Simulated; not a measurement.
# Structural relaxation of InAgP2S6(010) slab (80 atoms)

Wanted: the relaxed structure of InAgP2S6(010) slab (80 atoms) and its electronic structure.

Calculated with an electronic-structure code; Kohn-Sham DFT, PBE, PAW (set soft_2), plane waves.

## 1. Starting point

The cell holds 80 atoms: 8 In, 8 Ag, 16 P and 48 S. Its edges and angles: a = 12.364 Å, b = 12.957 Å, c = 23.175 Å, α = 90.0°, β = 90.0°, γ = 90.0°. It derives from InAgP2S6 (P-31c, COD entry). P-31c (COD entry) InAgP2S6 (cell 6.182, 6.182, 12.96, 90, 90, 120), (010) slab of 2 repeat layers, 2 x 1 surface cells, 14 Å of vacuum; atoms within 3.21 Å of the bottom held; every coordinate displaced by a Gaussian of 0.05 Å. Vacuum lies along c.

Limits known from the start: Sampling is at Γ alone, for a cell whose shortest periodic width is 12 Å.

## 2. Single point at the start

The forces at the start show how far the geometry lies from a minimum of this functional.

input.yaml

```yaml
crystal:
  lattice:
    - [12.364, 0.0, 0.0]
    - [0.0, 12.957, 0.0]
    - [0.0, 0.0, 23.17475]
  atoms:
    - { symbol: In, position: [0.4867, 0.7501, 0.30946] }
    - { symbol: In, position: [0.47833, 0.24813, 0.30839] }
    - { symbol: Ag, position: [0.23684, 0.75451, 0.38719] }
    - { symbol: Ag, position: [0.48636, 0.24975, 0.4597] }
    - { symbol: P, position: [0.48676, 0.8422, 0.46595] }
    - { symbol: P, position: [0.48273, 0.66743, 0.46009] }
    - { symbol: P, position: [0.24265, 0.16796, 0.38632] }
    - { symbol: P, position: [0.23497, 0.33544, 0.39032] }
    - { symbol: S, position: [0.05747, 0.87805, 0.38977] }
    - { symbol: S, position: [0.32021, 0.87591, 0.30359] }
    - { symbol: S, position: [0.33161, 0.87607, 0.46591] }
    - { symbol: S, position: [0.14452, 0.61936, 0.46644] }
    - { symbol: S, position: [0.40796, 0.6167, 0.38653] }
    - { symbol: S, position: [0.15283, 0.6222, 0.30376] }
    - { symbol: S, position: [0.15807, 0.12368, 0.46382] }
    - { symbol: S, position: [0.16038, 0.12055, 0.31697] }
    - { symbol: S, position: [0.39415, 0.1181, 0.37923] }
    - { symbol: S, position: [0.08296, 0.37692, 0.38072] }
    - { symbol: S, position: [0.30927, 0.36679, 0.46053] }
    - { symbol: S, position: [0.31645, 0.38124, 0.31389] }
    - { symbol: In, position: [0.23647, 0.7506, 0.54037] }
    - { symbol: In, position: [0.23331, 0.25073, 0.541] }
    - { symbol: Ag, position: [0.4899, 0.74418, 0.61772] }
    - { symbol: Ag, position: [0.24278, 0.24276, 0.69595] }
    - { symbol: P, position: [0.23314, 0.83746, 0.69342] }
    - { symbol: P, position: [0.2364, 0.66146, 0.69517] }
    - { symbol: P, position: [0.49405, 0.1608, 0.61236] }
    - { symbol: P, position: [0.486, 0.33945, 0.62035] }
    - { symbol: S, position: [0.30839, 0.88338, 0.62133] }
    - { symbol: S, position: [0.06487, 0.87821, 0.53993] }
    - { symbol: S, position: [0.07645, 0.87429, 0.69873] }
    - { symbol: S, position: [0.39468, 0.61865, 0.69408] }
    - { symbol: S, position: [0.16443, 0.61753, 0.62338] }
    - { symbol: S, position: [0.40159, 0.61399, 0.53431] }
    - { symbol: S, position: [0.41451, 0.11895, 0.69479] }
    - { symbol: S, position: [0.39843, 0.12422, 0.54665] }
    - { symbol: S, position: [0.14174, 0.12265, 0.61515] }
    - { symbol: S, position: [0.33218, 0.37658, 0.60836] }
    - { symbol: S, position: [0.06207, 0.37844, 0.68925] }
    - { symbol: S, position: [0.06935, 0.37936, 0.54873] }
    - { symbol: In, position: [0.99029, 0.74968, 0.31077] }
    - { symbol: In, position: [0.98502, 0.24944, 0.30993] }
    - { symbol: Ag, position: [0.73196, 0.75117, 0.38705] }
    - { symbol: Ag, position: [0.98636, 0.24734, 0.46523] }
    - { symbol: P, position: [0.98591, 0.83341, 0.46032] }
    - { symbol: P, position: [0.98745, 0.66245, 0.46394] }
    - { symbol: P, position: [0.74109, 0.16621, 0.3843] }
    - { symbol: P, position: [0.73623, 0.33501, 0.38615] }
    - { symbol: S, position: [0.56221, 0.88868, 0.39089] }
    - { symbol: S, position: [0.83071, 0.87592, 0.30763] }
    - { symbol: S, position: [0.83171, 0.88049, 0.46845] }
    - { symbol: S, position: [0.64785, 0.62523, 0.46749] }
    - { symbol: S, position: [0.91352, 0.6173, 0.38711] }
    - { symbol: S, position: [0.65277, 0.61665, 0.30282] }
    - { symbol: S, position: [0.66023, 0.11662, 0.45934] }
    - { symbol: S, position: [0.64678, 0.11258, 0.31582] }
    - { symbol: S, position: [0.89237, 0.1213, 0.37835] }
    - { symbol: S, position: [0.58242, 0.38114, 0.38101] }
    - { symbol: S, position: [0.80593, 0.37882, 0.46145] }
    - { symbol: S, position: [0.82091, 0.37892, 0.31465] }
    - { symbol: In, position: [0.73614, 0.7511, 0.53862] }
    - { symbol: In, position: [0.73204, 0.25551, 0.54038] }
    - { symbol: Ag, position: [0.98476, 0.7472, 0.6177] }
    - { symbol: Ag, position: [0.73153, 0.25437, 0.69545] }
    - { symbol: P, position: [0.73852, 0.83935, 0.69423] }
    - { symbol: P, position: [0.7328, 0.66493, 0.69291] }
    - { symbol: P, position: [0.98936, 0.16075, 0.61722] }
    - { symbol: P, position: [0.97963, 0.33367, 0.61552] }
    - { symbol: S, position: [0.80991, 0.8827, 0.61758] }
    - { symbol: S, position: [0.56884, 0.87943, 0.53677] }
    - { symbol: S, position: [0.57235, 0.88202, 0.70018] }
    - { symbol: S, position: [0.895, 0.62576, 0.69734] }
    - { symbol: S, position: [0.66569, 0.62351, 0.61789] }
    - { symbol: S, position: [0.89804, 0.6163, 0.53435] }
    - { symbol: S, position: [0.91133, 0.12188, 0.6889] }
    - { symbol: S, position: [0.90788, 0.1141, 0.54514] }
    - { symbol: S, position: [0.65033, 0.12487, 0.613] }
    - { symbol: S, position: [0.82888, 0.37851, 0.61027] }
    - { symbol: S, position: [0.55527, 0.38364, 0.69201] }
    - { symbol: S, position: [0.57188, 0.38085, 0.54626] }
kpoints:
  mp_grid: { grid: [1, 1, 1] }
hamiltonian:
  xc: pbe
scf:
  occupations: { method: gaussian, width: 0.05 }
output:
  forces: true
  populations: intrinsic
  dos:
    method: { smearing: { sigma: 0.1 } }
    de: 0.1
    projected: { site_lists: { Ag: [Ag], In: [In], P: [P], S: [S] } }
  eigenvalues: true
```

Command:

```
$ dft run input.yaml --threads 4 --pin off --max-ram 8192MiB --backend cpu --events-out ev --progress --plain --runs-dir out
```

Numbers of over 12 decimals in the logs are rounded to 6 here.

What it wrote:

```text
Engine: dft, aarch64-unknown-linux-gnu
Pseudopotentials: kind: paw
Pseudopotential: In, paw, valence charge 13, recommended cutoff 420 eV (normal), In.paw
Pseudopotential: Ag, paw, valence charge 19, recommended cutoff 420 eV (normal), Ag.paw
Pseudopotential: P, paw, valence charge 5, recommended cutoff 420 eV (normal), P.paw
Pseudopotential: S, paw, valence charge 6, recommended cutoff 420 eV (normal), S.paw
Functional definition: PBE
  parameter kappa = 0.804
  parameter beta = 0.066725
  exchange = pbe_x(kappa = kappa, mu = beta*pi^2/3)
  correlation = pbe_c(beta = beta)
Crystal: 80 atoms, lattice volume = 3712.603 Å³
Basis set: ecut = 420 eV, 72567 PW (Γ), exchange–correlation on 180×180×320 points (8 copies of the dense FFT grid, shifted against one another)
Bands: 392, of which v1, the nominal top of the filled ones, is band 312 counted from 1 (311 counted from 0)
Symmetry: 1 space group operations
Space group: P1 (ITA 1), of the structure as read, at distance tolerance 1.5e-4 Å
k-points: 1
Non-local potential: In, projectors of the file, l = 0: 2, l = 1: 2, l = 2: 2, l = 3: 2
Non-local potential: Ag, projectors of the file, l = 0: 3, l = 1: 2, l = 2: 2, l = 3: 1
Non-local potential: P, projectors of the file, l = 0: 2, l = 1: 2, l = 2: 2
Non-local potential: S, projectors of the file, l = 0: 2, l = 1: 2, l = 2: 2
PAW form: soft (Blöchl's): semilocal exchange-correlation on the pseudo side does not see the compensation charge
PAW one-centre angular grid: In, 590 points (default); XC on 64 Gauss nodes
PAW one-centre angular grid: Ag, 590 points (default); XC on 64 Gauss nodes
PAW one-centre angular grid: P, 110 points (default); XC on 64 Gauss nodes
PAW one-centre angular grid: S, 110 points (default); XC on 64 Gauss nodes
Initial density: superposition of atomic densities (neutral atoms: chi_scale 0, normalization atom), corrected by the library's trained network
Initial wavefunctions: pseudopotential atomic-orbital guess
Functional: x = pbe(κ = 0.804, μ = 0.219515), c = pbe(β = 0.066725)
SCF iter   1: F=—  HF=-160903.692851 eV  |F-HF|=—  |Δ(HF+E_count)|=         —  Δρ=5.07e-3  dr2=6.44e0  ethr=1.77e-3  ⟨swp⟩=8.0  Hψ=2003  notcnv=0  defer=35
preconditioner: auto → LDOS  [metal: Δε(μ)=0.039 eV  Ē_g=10.162 eV  σ=0.050 eV  W_gap=0.41  n_scr=524 (ndim 8)  ℏωp=14.4 eV  f_vac=0.487  D(μ)=50.63/eV (n_scr^D=254)  β→1.0]
SCF iter   2: F=—  HF=-160903.825458 eV  |F-HF|=—  |Δ(HF+E_count)|=   1.33e-1  Δρ=6.93e-3  dr2=1.10e1  ethr=1.03e-3  ⟨swp⟩=2.0  Hψ=454  notcnv=0  defer=68
SCF iter   3: F=—  HF=-160903.349936 eV  |F-HF|=—  |Δ(HF+E_count)|=   4.76e-1  Δρ=1.77e-3  dr2=4.94e-1  ethr=1.03e-3  ⟨swp⟩=2.0  Hψ=325  notcnv=0  defer=68
SCF iter   4: F=—  HF=-160903.345908 eV  |F-HF|=—  |Δ(HF+E_count)|=   4.03e-3  Δρ=1.00e-3  dr2=1.80e-1  ethr=7.91e-5  ⟨swp⟩=1.0  Hψ=451  notcnv=0  defer=68
SCF iter   5: F=—  HF=-160903.340784 eV  |F-HF|=—  |Δ(HF+E_count)|=   5.12e-3  Δρ=8.08e-4  dr2=7.74e-2  ethr=2.89e-5  ⟨swp⟩=2.0  Hψ=515  notcnv=0  defer=68
SCF iter   6: F=—  HF=-160903.338068 eV  |F-HF|=—  |Δ(HF+E_count)|=   2.72e-3  Δρ=6.26e-4  dr2=6.24e-2  ethr=1.24e-5  ⟨swp⟩=2.0  Hψ=325  notcnv=0  defer=68
SCF iter   7: F=—  HF=-160903.335570 eV  |F-HF|=—  |Δ(HF+E_count)|=   2.50e-3  Δρ=4.04e-4  dr2=2.88e-2  ethr=1.00e-5  ⟨swp⟩=1.0  Hψ=324  notcnv=0  defer=68
SCF iter   8: F=—  HF=-160903.334526 eV  |F-HF|=—  |Δ(HF+E_count)|=   1.04e-3  Δρ=2.83e-4  dr2=7.34e-3  ethr=4.62e-6  ⟨swp⟩=2.0  Hψ=326  notcnv=0  defer=68
SCF iter   9: F=—  HF=-160903.334126 eV  |F-HF|=—  |Δ(HF+E_count)|=   3.99e-4  Δρ=1.69e-4  dr2=3.21e-3  ethr=1.18e-6  ⟨swp⟩=2.0  Hψ=389  notcnv=0  defer=68
SCF iter  10: F=—  HF=-160903.333955 eV  |F-HF|=—  |Δ(HF+E_count)|=   1.72e-4  Δρ=1.11e-4  dr2=1.97e-3  ethr=5.14e-7  ⟨swp⟩=2.0  Hψ=494  notcnv=0  defer=68
[...]
SCF iter  15: F=—  HF=-160903.334955 eV  |F-HF|=—  |Δ(HF+E_count)|=   1.11e-3  Δρ=2.28e-5  dr2=4.22e-5  ethr=1.41e-8  ⟨swp⟩=2.0  Hψ=329  notcnv=0  defer=68
SCF iter  16: F=—  HF=-160903.334957 eV  |F-HF|=—  |Δ(HF+E_count)|=   2.28e-6  Δρ=1.20e-5  dr2=1.29e-5  ethr=6.76e-9  ⟨swp⟩=2.0  Hψ=504  notcnv=0  defer=68
SCF iter  17: F=—  HF=-160903.334958 eV  |F-HF|=—  |Δ(HF+E_count)|=   1.22e-6  Δρ=9.76e-6  dr2=7.95e-6  ethr=2.07e-9  ⟨swp⟩=2.0  Hψ=496  notcnv=0  defer=68
SCF iter  18: F=—  HF=-160903.334959 eV  |F-HF|=—  |Δ(HF+E_count)|=   7.04e-7  Δρ=8.07e-6  dr2=5.59e-6  ethr=1.27e-9  ⟨swp⟩=1.0  Hψ=324  notcnv=0  defer=68
SCF iter  19: F=—  HF=-160903.334960 eV  |F-HF|=—  |Δ(HF+E_count)|=   8.38e-7  Δρ=5.06e-6  dr2=2.29e-6  ethr=8.96e-10  ⟨swp⟩=1.0  Hψ=324  notcnv=0  defer=68
SCF iter  20: F=—  HF=-160903.334960 eV  |F-HF|=—  |Δ(HF+E_count)|=   2.92e-7  Δρ=3.57e-6  dr2=1.15e-6  ethr=3.66e-10  ⟨swp⟩=2.0  Hψ=345  notcnv=0  defer=68
SCF iter  21: F=—  HF=-160903.334961 eV  |F-HF|=—  |Δ(HF+E_count)|=   6.99e-7  Δρ=2.05e-6  dr2=3.50e-7  ethr=1.85e-10  ⟨swp⟩=2.0  Hψ=403  notcnv=0  defer=68
SCF iter  22: F=—  HF=-160903.334961 eV  |F-HF|=—  |Δ(HF+E_count)|=   1.28e-7  Δρ=1.55e-6  dr2=2.21e-7  ethr=5.61e-11  ⟨swp⟩=2.0  Hψ=499  notcnv=0  defer=68
SCF iter  23: F=—  HF=-160903.334961 eV  |F-HF|=—  |Δ(HF+E_count)|=   6.04e-8  Δρ=1.01e-6  dr2=1.04e-7  ethr=3.54e-11  ⟨swp⟩=1.0  Hψ=324  notcnv=0  defer=68
SCF iter  24: F=-160903.334961 eV  HF=-160903.334961 eV  |F-HF|=3.57e-8  |Δ(HF+E_count)|=   1.16e-7  Δρ=9.07e-7  dr2=5.03e-8  ethr=1.60e-11  ⟨swp⟩=16.0  Hψ=2354  notcnv=0
SCF 1 converged in 24 iterations: F = -160903.334961 eV  dr2 = 5.03e-8
  greatest PAW one-centre occupation: 1.000 electrons in one spin orbital (limit 2), on the Ag atom at site 62 (counted from 0), in its partial waves of l = 0
SCF converged after 24 iterations
Free energy (F): -160903.334961 eV
Harris-Foulkes:  -160903.334961 eV  (|F-HF|=3.57e-8)
Internal energy: -160903.211383 eV  (E = F + TS)
E sigma→0 (E₀):  -160903.273172 eV
Entropy (-TS):   -0.123578 eV (-1.545 meV/atom)
Fermi energy:    0.009568 eV
--- Per-component energies (eV) ---
  E_band       = -7824.681171
  E_kinetic    = 12412.955431
  E_local      = -301496.539891  (includes V_loc(G=0)·N_el)
  E_nonlocal   = 5512.738049
  E_hartree    = 144828.055850
  E_xc         = -8814.349291
  E_vxc        = -7797.367248  (∫ρ·V_xc dr)
  E_paw        = -102401.969625  (= ΣΔE_a)
  E_vpaw       = -6112.547243  (= ΣTr[D̂ρ^β])
  E_aug_tail   = 0.002860  (compensation charges beyond the density's cutoff)
  E_ewald      = 89055.895234
  E_smearing   = -0.123578  (= −TS)
  E_closure    = -0.000000  (closes the sum)
  Σ components = -160903.334961   (vs F -160903.334961, Δ=0.00e0)
--- Forces (eV/Å), atoms counted from 1 ---
  atom   1  In     0.15732904    -0.00219539     0.29195918
  atom   2  In     0.42516285     0.29186254     0.57853427
  atom   3  Ag     0.03961595    -0.15185849    -0.97546764
  atom   4  Ag     0.24816255    -0.08126029     0.14799585
  atom   5  P      1.02806061    -0.84865492    -1.59377614
  atom   6  P      0.30400111    -0.53324754     0.50257324
  atom   7  P     -1.64213909    -0.87111720     0.88859852
  atom   8  P      0.49724874    -0.21029833    -3.05899512
  atom   9  S      1.13056246     0.97035127    -0.53041165
  atom  10  S      0.62990681    -1.45545258     0.06484075
  atom  11  S     -1.61038567     0.73955679     0.02141952
  atom  12  S      0.45122127    -0.00787510     0.00720411
  atom  13  S      0.17744337     0.09353095     0.62441715
  atom  14  S     -0.59123670     1.56822572     0.08722605
[...]
atom  79  S      0.48238481     0.03801014     0.94574492
  atom  80  S     -0.30119466     0.19259006    -0.30686696
  max |Σ_I F_I| component: 6.34e-6 eV/Å
--- Band table (eV) ---
  k-point 0: bands = ["-91.0234", "-90.9121", "-90.9083", "-90.8939", [... 376 levels ...], "4.8027", "4.8080", "4.8693", "4.9356", "4.9873", "5.0297", "5.0472", "5.0867", "5.1154", "5.1582", "5.1755", "5.1917"]
--- intrinsic populations: 80 sites ---
  site symbol       q [e]
     0     In     12.5487
     1     In     12.5730
     2     Ag     18.3614
[...]
79      S      6.4099
  spilling = 0.000000 (of n_electrons = 624.000000)
```

Elapsed: 69 s, on 4 threads of Arm Neoverse V2, shared host; peak memory 4.3 GiB.

The run gave:

* free energy: -160903.3350 eV
* free energy per atom: -2011.2917 eV/atom
* SCF cycles: 24
* r.m.s. force component: 0.813 eV/Å
* longest force: 3.818 eV/Å
* Fermi energy: 0.009568 eV
* levels partly filled by over 2 per cent: 5

The r.m.s. force component of 0.81 eV/Å sets the starting point.

Neighbours are counted within 2.58 Å (S-P), 3.23 Å (S-Ag), 3.18 Å (S-In), 2.42 Å (P-P).

Length of the force by element and coordination:

```csv
element,coordination,atoms,mean length of the force (eV/Å),spread,least,most
Ag,all,8,0.530,0.271,0.120,0.988
Ag,4,2,0.508,0.0709,0.437,0.579
Ag,6,6,0.537,0.309,0.120,0.988
In,all,8,0.579,0.170,0.332,0.835
In,4,4,0.487,0.174,0.332,0.775
In,6,4,0.671,0.104,0.547,0.835
P,all,16,2.07,0.813,0.724,3.82
P,3,4,1.77,0.354,1.16,1.99
P,4,12,2.17,0.895,0.724,3.82
S,all,48,1.10,0.558,0.252,2.84
S,2,16,1.04,0.529,0.269,1.91
S,3,32,1.14,0.569,0.252,2.84
```

## 3. Relaxation

The atoms are relaxed in the fixed cell, aiming at the force tolerance of the input.

input.yaml, the sections that differ from step 2:

```yaml
output:
  forces: true
relax:
  f_tol: 0.05
  max_steps: 136
  constraints:
    - { sites: [0, 1, 2, 6, 7, 8, 9, 12, 13, 15, 16, 17, 19, 40, 41, 42, 46, 47, 48, 49, 52, 53, 55, 56, 57, 59], fix: xyz }
# crystal, kpoints, hamiltonian, scf: as in step 2
```

What it wrote:

```text
[...]
Crystal: 80 atoms, lattice volume = 3712.603 Å³
Basis set: ecut = 420 eV, 72567 PW (Γ), exchange–correlation on 180×180×320 points (8 copies of the dense FFT grid, shifted against one another)
Bands: 392, of which v1, the nominal top of the filled ones, is band 312 counted from 1 (311 counted from 0)
Symmetry: 1 space group operations
[...]
k-points: 1
[...]
SCF iter   1: F=—  HF=-160903.692853 eV  |F-HF|=—  |Δ(HF+E_count)|=         —  Δρ=5.07e-3  dr2=6.44e0  ethr=1.77e-3  ⟨swp⟩=8.0  Hψ=2003  notcnv=0  defer=35
[...]
SCF iter  15: F=-160903.334934 eV  HF=-160903.334955 eV  |F-HF|=2.11e-5  |Δ(HF+E_count)|=   1.02e-5  Δρ=2.18e-5  dr2=3.73e-5  ethr=1.00e-8  ⟨swp⟩=4.0  Hψ=1038  notcnv=0
SCF 1 converged in 15 iterations: F = -160903.334934 eV  dr2 = 3.73e-5
[...]
relax step   1: F+E_penalty+E_count = -160903.33493383 eV  Δ(F+E_penalty+E_count) = +0.000e0 eV  max|allowed force component| = 3.190e0 eV/Å  Δτ_max = 0.0000 Å  (15 SCF iters, dr2 threshold 6.25e-5 eV, accepted)
[...]
relax step   2: F+E_penalty+E_count = -160906.03477922 eV  Δ(F+E_penalty+E_count) = -2.700e0 eV  max|allowed force component| = 1.137e0 eV/Å  Δτ_max = 0.1926 Å  (12 SCF iters, dr2 threshold 1.00e-4 eV, accepted)
[...]
relax step   3: F+E_penalty+E_count = -160906.63595727 eV  Δ(F+E_penalty+E_count) = -6.012e-1 eV  max|allowed force component| = 5.001e-1 eV/Å  Δτ_max = 0.2000 Å  (12 SCF iters, dr2 threshold 8.08e-5 eV, accepted)
relax step   4: F+E_penalty+E_count = -160906.81077117 eV  Δ(F+E_penalty+E_count) = -1.748e-1 eV  max|allowed force component| = 1.809e-1 eV/Å  Δτ_max = 0.1252 Å  (14 SCF iters, dr2 threshold 3.18e-5 eV, accepted)
relax step   5: F+E_penalty+E_count = -160906.90294205 eV  Δ(F+E_penalty+E_count) = -9.217e-2 eV  max|allowed force component| = 2.502e-1 eV/Å  Δτ_max = 0.2000 Å  (13 SCF iters, dr2 threshold 4.28e-6 eV, accepted)
relax step   6: F+E_penalty+E_count = -160906.95060210 eV  Δ(F+E_penalty+E_count) = -4.766e-2 eV  max|allowed force component| = 1.591e-1 eV/Å  Δτ_max = 0.0730 Å  (10 SCF iters, dr2 threshold 8.19e-6 eV, accepted)
relax step   7: F+E_penalty+E_count = -160906.95863104 eV  Δ(F+E_penalty+E_count) = -8.029e-3 eV  max|allowed force component| = 7.954e-2 eV/Å  Δτ_max = 0.0263 Å  (8 SCF iters, dr2 threshold 1.02e-5 eV, accepted)
[...]
relax step   8: F+E_penalty+E_count = -160906.96031165 eV  Δ(F+E_penalty+E_count) = -1.681e-3 eV  max|allowed force component| = 2.792e-2 eV/Å  Δτ_max = 0.0485 Å  (13 SCF iters, accepted)
SCF converged after 13 iterations
Free energy (F): -160906.960312 eV
[...]
Internal energy: -160906.862736 eV  (E = F + TS)
E sigma→0 (E₀):  -160906.911524 eV
Entropy (-TS):   -0.097576 eV (-1.220 meV/atom)
Fermi energy:    -0.007492 eV
[...]
--- Forces (eV/Å), atoms counted from 1 ---
  atom   1  In     0.12275469    -0.04648473     0.30165692
  atom   2  In     0.35420772     0.24851933     0.73508174
  atom   3  Ag     0.00531498    -0.09746678    -1.17250230
  atom   4  Ag     0.00346641    -0.00881220     0.00239121
  atom   5  P      0.00167063    -0.00115537     0.00045183
  atom   6  P      0.00162396    -0.00060844    -0.00445107
  atom   7  P     -1.10284672    -0.61924879     0.76672466
  atom   8  P      1.82071994     0.59535468    -0.82900807
  atom   9  S      0.27240049     0.63074767     0.40430644
  atom  10  S      0.54243316    -1.57719281     0.23437428
  atom  11  S      0.00273099     0.00297507    -0.00029718
  atom  12  S      0.00274308     0.00422621     0.00344431
  atom  13  S      0.14203893    -0.13170506     0.40520361
  atom  14  S     -0.48230613     1.65702219     0.16482881
[...]
atom  79  S      0.00351532    -0.00329832    -0.00095077
  atom  80  S     -0.00059925     0.00708414    -0.00063492
  max |Σ_I F_I| component: 4.71e-5 eV/Å
--- Relaxed structure (8 steps of the walk, 8 accepted, 0 SCFs on fresh bases) ---
  F+E_penalty+E_count = -160906.96031165 eV   max|allowed force component| = 2.792e-2 eV/Å
  atoms:
    - { symbol: In, position: [0.4867, 0.750100, 0.30946] }
    - { symbol: In, position: [0.47833, 0.248130, 0.308390] }
    - { symbol: Ag, position: [0.23684, 0.754510, 0.387190] }
    - { symbol: Ag, position: [0.492006, 0.246854, 0.463912] }
[...]
- { symbol: S, position: [0.578277, 0.372819, 0.548967] }
```

Elapsed: 4.4 min, on 4 threads; peak memory 4.3 GiB.

The steps of the relaxation:

```csv
step,energy less that of the first step (eV),largest force component, free atoms (eV/Å)
1,0.0000,3.1898
2,-2.6998,1.1372
3,-3.3010,0.5001
4,-3.4758,0.1809
5,-3.5680,0.2502
6,-3.6157,0.1591
7,-3.6237,0.0795
8,-3.6254,0.0279
```

The atoms that moved most (Å):

```csv
atom,dx,dy,dz,length
S71,-0.170,-0.426,-0.096,0.469
S32,0.266,0.328,0.029,0.424
S79,0.310,-0.221,0.156,0.411
S31,-0.209,-0.331,-0.050,0.395
S39,0.217,-0.163,0.241,0.363
S38,0.167,0.157,0.277,0.359
P68,0.255,-0.003,0.247,0.355
S77,-0.182,-0.250,0.149,0.343
```

The relaxation changed the energy by -45.3 meV/atom, and atoms moved by 0.20 Å r.m.s., 0.47 Å at most.

(Part 1 of 2 ends here.)

[Logs are printed without paths, hosts, clocks, repeated set-up lines and the standing remarks that a program may print on its own settings, such as how far it seeks lower states.]

[Hosts, paths, dates, database ids (printed as entryN), source tags and the programs' standing remarks are cut or masked in the printed files.]
